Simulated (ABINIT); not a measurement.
# A GW chain in ABINIT: Diamond (Fd-3m, 2 atoms a cell), part 3 of 3

Wanted: ground state, empty states, screening and self-energy for Diamond (Fd-3m, 2 atoms a cell).

ABINIT 10.8.3; LDA and many-body steps on it, plane waves. Known limits of the many-body steps: not at the basis limit; coarse k mesh.

So far. Step 4 (Empty states on the mesh, 6×6×6 mesh, 66 bands): On this mesh the gap is 4.162 eV. Step 5 (Screening, 6×6×6 mesh, 58 bands, screening to 244.9 eV): Local fields lower ε∞ by 7 %. On a Γ-centred mesh this coarse the value itself is usually too large, while a short band sum pulls it down.

## Step 6: Self-energy, 6×6×6 mesh, 58 bands, screening to 244.9 eV

The self-energy is evaluated for the states that the input lists, and the levels follow from it, in one-shot runs by the linearised quasiparticle equation.

This step: G0W0 on LDA, plane waves, norm-conserving pseudopotentials.

run.abi

```
acell 3*1.0 Angstrom
rprim 
  -0.000000000000 1.783370000000 1.783370000000
  1.783370000000 -0.000000000000 1.783370000000
  1.783370000000 1.783370000000 0.000000000000
ntypat 1
znucl 6
natom 2
typat 1 1
xred 
  0.000000000000 0.000000000000 -0.000000000000
  0.250000000000 0.250000000000 0.250000000000
pp_dirpath "pseudos"
pseudos "C.upf"
ecut 37
ngkpt 6 6 6
nshiftk 1
shiftk 0 0 0
kptopt 1
chksymbreak 0
istwfk *1
occopt 1
irdwfk 1
optdriver 4
nband 58
gwcalctyp 0
ecutsigx 37
symsigma 1
nkptgw 4
kptgw 
  0.0000000000 0.0000000000 0.0000000000
  0.3333333333 0.3333333333 0.0000000000
  0.5000000000 0.0000000000 0.0000000000
  0.5000000000 0.5000000000 0.0000000000
bdgw 
  2 7
  3 6
  3 6
  3 6
ecuteps 9
irdscr 1
ppmodel 1
indata_prefix "in"
outdata_prefix "out"
tmpdata_prefix "tmp"
```

Launch:

```console
$ OMP_NUM_THREADS=1 mpirun -n 4 abinit run.abi > log
```

Numbers of over 12 decimals in the logs are rounded to 6 here.

What it wrote:

```text
.Version 10.8.3 of ABINIT. v10.8.2 released Aug 2026.

 Symmetries : space group Fd -3 m (#227); Bravais cF (face-center cubic)
[... echo of the input left out ...]
== DATASET  1 ==================================================================
-   mpi_nproc: 4, omp_nthreads: 1 (-1 if OMP is not activated)

--- !DatasetInfo
iteration_state: {dtset: 1, }
dimensions: {natom: 2, nkpt: 16, mband: 58, nsppol: 1, nspinor: 1, nspden: 1, mpw: 869, }
cutoff_energies: {ecut:  37.0, pawecutdg:  -1.0, }
electrons: {nelect:   8.00000000E+00, charge:   0.00000000E+00, occopt:   1.00000000E+00, tsmear:   1.00000000E-02, }

 SIGMA: Calculation of the GW corrections

 Based on a program developped by R.W. Godby, V. Olevano, G. Onida, and L. Reining.
 Incorporated in ABINIT by V. Olevano, G.-M. Rignanese, and M. Torrent.
.Using double precision arithmetic ; gwpc =  8

[... cell and pseudopotentials left out ...]
--------------------------------------------------------------------------------

 ==== K-mesh for the wavefunctions ====
 Number of points in the irreducible wedge :    16
[... list of points left out ...]
 Together with 48 symmetry operations and time-reversal symmetry
 yields   216 points in the full Brillouin Zone.

 ==== Q-mesh for screening function ====
 Number of points in the irreducible wedge :    16
[... list of points left out ...]
 Together with 48 symmetry operations and time-reversal symmetry
 yields   216 points in the full Brillouin Zone.

 vcoul_init : cutoff-mode = AUXILIARY_FUNCTION
 q-points for optical limit:   1
     1)      0.000010    0.000020    0.000030
 setmesh: FFT mesh size selected  =    32x   32x   32
          total number of points  =        32768

 Number of electrons calculated from density =    8.0000; Expected =    8.0000
 average of density, n =  0.104505
 r_s =    1.3170
 omega_plasma =   31.1835 [eV]

 === KS Band Gaps ===
  >>>> For spin  1
   Minimum direct gap =   5.5609 [eV], located at k-point      :   0.0000  0.0000  0.0000
   Fundamental gap    =   4.1619 [eV], Top of valence bands at :   0.0000  0.0000  0.0000
                                       Bottom of conduction at :   0.3333  0.3333  0.0000
 SIGMA fundamental parameters:
 PLASMON POLE MODEL  1
 number of plane-waves for SigmaX                  869
 number of plane-waves for SigmaC and W            113
 number of plane-waves for wavefunctions           869
 number of bands                                    58
 number of independent spin polarizations            1
 number of spinorial components                      1
 number of k-points in IBZ                          16
 number of q-points in IBZ                          16
 number of symmetry operations                      48
 number of k-points in BZ                          216
 number of q-points in BZ                          216
 number of frequencies for dSigma/dE                 9
 frequency step for dSigma/dE [eV]                0.25
 number of omega for Sigma on real axis              0
 max omega for Sigma on real axis  [eV]           0.00
 zcut for avoiding poles [eV]                     0.10

 EPSILON^-1 parameters (SCR file):
 dimension of the eps^-1 matrix on file            113
 dimension of the eps^-1 matrix used               113
 number of plane-waves for wavefunctions           869
 number of bands                                    58
 number of q-points in IBZ                          16
 number of frequencies                               2
 number of real frequencies                          1
 number of imag frequencies                          1

 matrix elements of self-energy operator (all in [eV])

 Perturbative Calculation

--- !SelfEnergy_ee
iteration_state: {dtset: 1, }
kpoint     : [   0.000,    0.000,    0.000, ]
spin       : 1
KS_gap     :    5.561
QP_gap     :    7.393
Delta_QP_KS:    1.832
data: !SigmaeeData |
     Band     E0 <VxcDFT>   SigX SigC(E0)      Z dSigC/dE  Sig(E)    E-E0       E
        2  10.035 -16.825 -19.311   1.592   0.830  -0.205 -17.567  -0.742   9.293
        3  10.035 -16.825 -19.311   1.592   0.830  -0.205 -17.567  -0.742   9.293
        4  10.035 -16.825 -19.311   1.592   0.830  -0.205 -17.567  -0.742   9.293
        5  15.596 -15.621  -9.487  -4.822   0.831  -0.203 -14.531   1.090  16.687
        6  15.596 -15.621  -9.487  -4.822   0.831  -0.203 -14.531   1.090  16.687
        7  15.596 -15.621  -9.487  -4.822   0.831  -0.203 -14.531   1.090  16.687

--- !SelfEnergy_ee
iteration_state: {dtset: 1, }
kpoint     : [   0.333,    0.333,    0.000, ]
spin       : 1
KS_gap     :    9.488
QP_gap     :   11.263
Delta_QP_KS:    1.775
data: !SigmaeeData |
     Band     E0 <VxcDFT>   SigX SigC(E0)      Z dSigC/dE  Sig(E)    E-E0       E
        3   4.709 -15.944 -20.324   3.122   0.816  -0.225 -16.971  -1.027   3.682
        4   4.709 -15.944 -20.324   3.122   0.816  -0.225 -16.971  -1.027   3.682
        5  14.197 -14.412  -8.811  -4.711   0.840  -0.191 -13.664   0.748  14.945
        6  17.756 -13.422  -7.015  -5.437   0.840  -0.190 -12.607   0.815  18.571

--- !SelfEnergy_ee
iteration_state: {dtset: 1, }
kpoint     : [   0.500,    0.000,    0.000, ]
spin       : 1
KS_gap     :   11.232
QP_gap     :   13.343
Delta_QP_KS:    2.112
data: !SigmaeeData |
     Band     E0 <VxcDFT>   SigX SigC(E0)      Z dSigC/dE  Sig(E)    E-E0       E
[...]
6  18.461 -15.283  -8.218  -5.617   0.828  -0.207 -14.083   1.199  19.660

--- !SelfEnergy_ee
iteration_state: {dtset: 1, }
kpoint     : [   0.500,    0.500,    0.000, ]
spin       : 1
KS_gap     :   11.077
QP_gap     :   12.870
Delta_QP_KS:    1.793
data: !SigmaeeData |
     Band     E0 <VxcDFT>   SigX SigC(E0)      Z dSigC/dE  Sig(E)    E-E0       E
        3   3.718 -15.857 -20.626   3.430   0.813  -0.230 -16.946  -1.089   2.629
        4   3.718 -15.857 -20.626   3.430   0.813  -0.230 -16.946  -1.089   2.629
        5  14.795 -13.770  -8.046  -4.889   0.843  -0.186 -13.066   0.704  15.499
        6  14.795 -13.770  -8.046  -4.889   0.843  -0.186 -13.066   0.704  15.499

== END DATASET(S) ==============================================================
================================================================================

 -outvars: echo values of variables after computation  --------
           etotal      0.0000000000E+00
            nband          58
             nkpt          16
          spgroup         227
 [... the other variables as echoed above ...]

 Calculation completed.
```

The job ended after 6.9 s (4 MPI ranks of Arm Neoverse V1, shared host; peak memory 0.49 GiB; 27 s of CPU time).

This step gave:

```
G0W0 gap on the mesh                         : 5.652 eV
starting gap on the mesh                     : 4.162 eV
k of the valence top                         : 0, 0, 0
k of the conduction bottom                   : 0.3333, 0.3333, 0
Z at the valence top                         : 0.83
Z at the conduction bottom                   : 0.84
least direct G0W0 gap on the computed points : 7.394 eV
```

The gap on the mesh goes from 4.16 eV to 5.65 eV, a correction of +1.49 eV.

Limits: finite bands, cutoff and mesh; coarse k mesh. v1 is the top filled band, c1 the lowest empty one. The levels before and after the correction (eV, zero at the valence-band top of each column):

|  | conduction bottom | valence top |
| --- | --- | --- |
| Kohn-Sham | 4.16 | 0.00 |
| G0W0 | 5.65 | 0.00 |

|  | level | energy (eV) |
| --- | --- | --- |
| Kohn-Sham | Γ v3-v1 | 0.000 |
| Kohn-Sham | Γ c1-c3 | 5.561 |
| Kohn-Sham | (0.333 0.333 0) v2-v1 | -5.327 |
| Kohn-Sham | (0.333 0.333 0) c1 | 4.162 |
| Kohn-Sham | (0.333 0.333 0) c2 | 7.721 |
| G0W0 | Γ v3-v1 | 0.000 |
| G0W0 | Γ c1-c3 | 7.394 |
| G0W0 | (0.333 0.333 0) v2-v1 | -5.611 |
| G0W0 | (0.333 0.333 0) c1 | 5.652 |
| G0W0 | (0.333 0.333 0) c2 | 9.278 |

## Step 7: Where the time went

Times are wall times on 4 MPI ranks of Arm Neoverse V1, shared host, good to a factor of about two.

| step | time | share | memory (GiB) |
| --- | --- | --- | --- |
| ground state | 3.6 s | 13 % | 0.24 |
| bands along the symmetry lines | 3 s | 11 % | 0.07 |
| empty states on the mesh | 4.5 s | 16 % | 0.27 |
| screening | 10 s | 36 % | 0.43 |
| self-energy | 6.9 s | 24 % | 0.49 |

## Step 8: Summary of results

```json
{
 "LDA gap": "4.14 eV, indirect",
 "G0W0 gap on the mesh": "5.65 eV",
 "GW settings": "6×6×6 mesh, 58 bands, screening to 244.9 eV, Godby-Needs plasmon pole",
 "known limits": "not at the basis limit; coarse k mesh"
}
```

What this shows: G0W0 moves the gap on the mesh from 4.16 eV to 5.65 eV (+1.49 eV), with Z of 0.83 and 0.84 at the edges. Local fields lower the RPA ε∞ on this mesh from 6.23 to 5.78; a Γ-centred mesh this coarse tends to raise both, most where the direct gap is narrow, while a short band sum lowers them. The dearest step here is «screening». Against experiment, by G0W0@LDA: the gap of 5.63 eV lies +0.16 eV from the measured 5.47 eV (kind not stated, quoted 2024); the gap of 5.63 eV lies +0.13 eV from the measured 5.5 eV (kind not stated, quoted 2019). The calculation has static nuclei and no excitons; a measured gap holds zero-point and thermal motion, which mostly lowers it. Bands and cutoff are finite, so the gap is not at the basis limit. The miss can reach some tenths of an eV and take either sign; the mesh is an error of its own. The 6×6×6 mesh is coarse for this cell, which bears on the long-range parts of exchange and screening.

[Paths, hosts, dates, memory and timing lines, banners, echoed tables and standing remarks are left out of the program output.]

[Logs are printed without paths, hosts, clocks, repeated set-up lines and the standing remarks that a program may print on its own settings, such as how far it seeks lower states.]

[Runs of the session that timed out or met a known fault of the program may be left out.]

[Hosts, paths, dates, database ids (printed as entryN), source tags and the programs' standing remarks are cut or masked in the printed files.]

[G0W0 gaps are taken among the corrected bands and points alone; a level outside them can change the order at an edge.]

[Where the unnamed code stands beside ABINIT at settings called matched, ABINIT's density can come from a denser mesh and the files from another edition; pairs whose starting gaps differed by over 0.03 eV were left out, so agreement reads better than it is.]
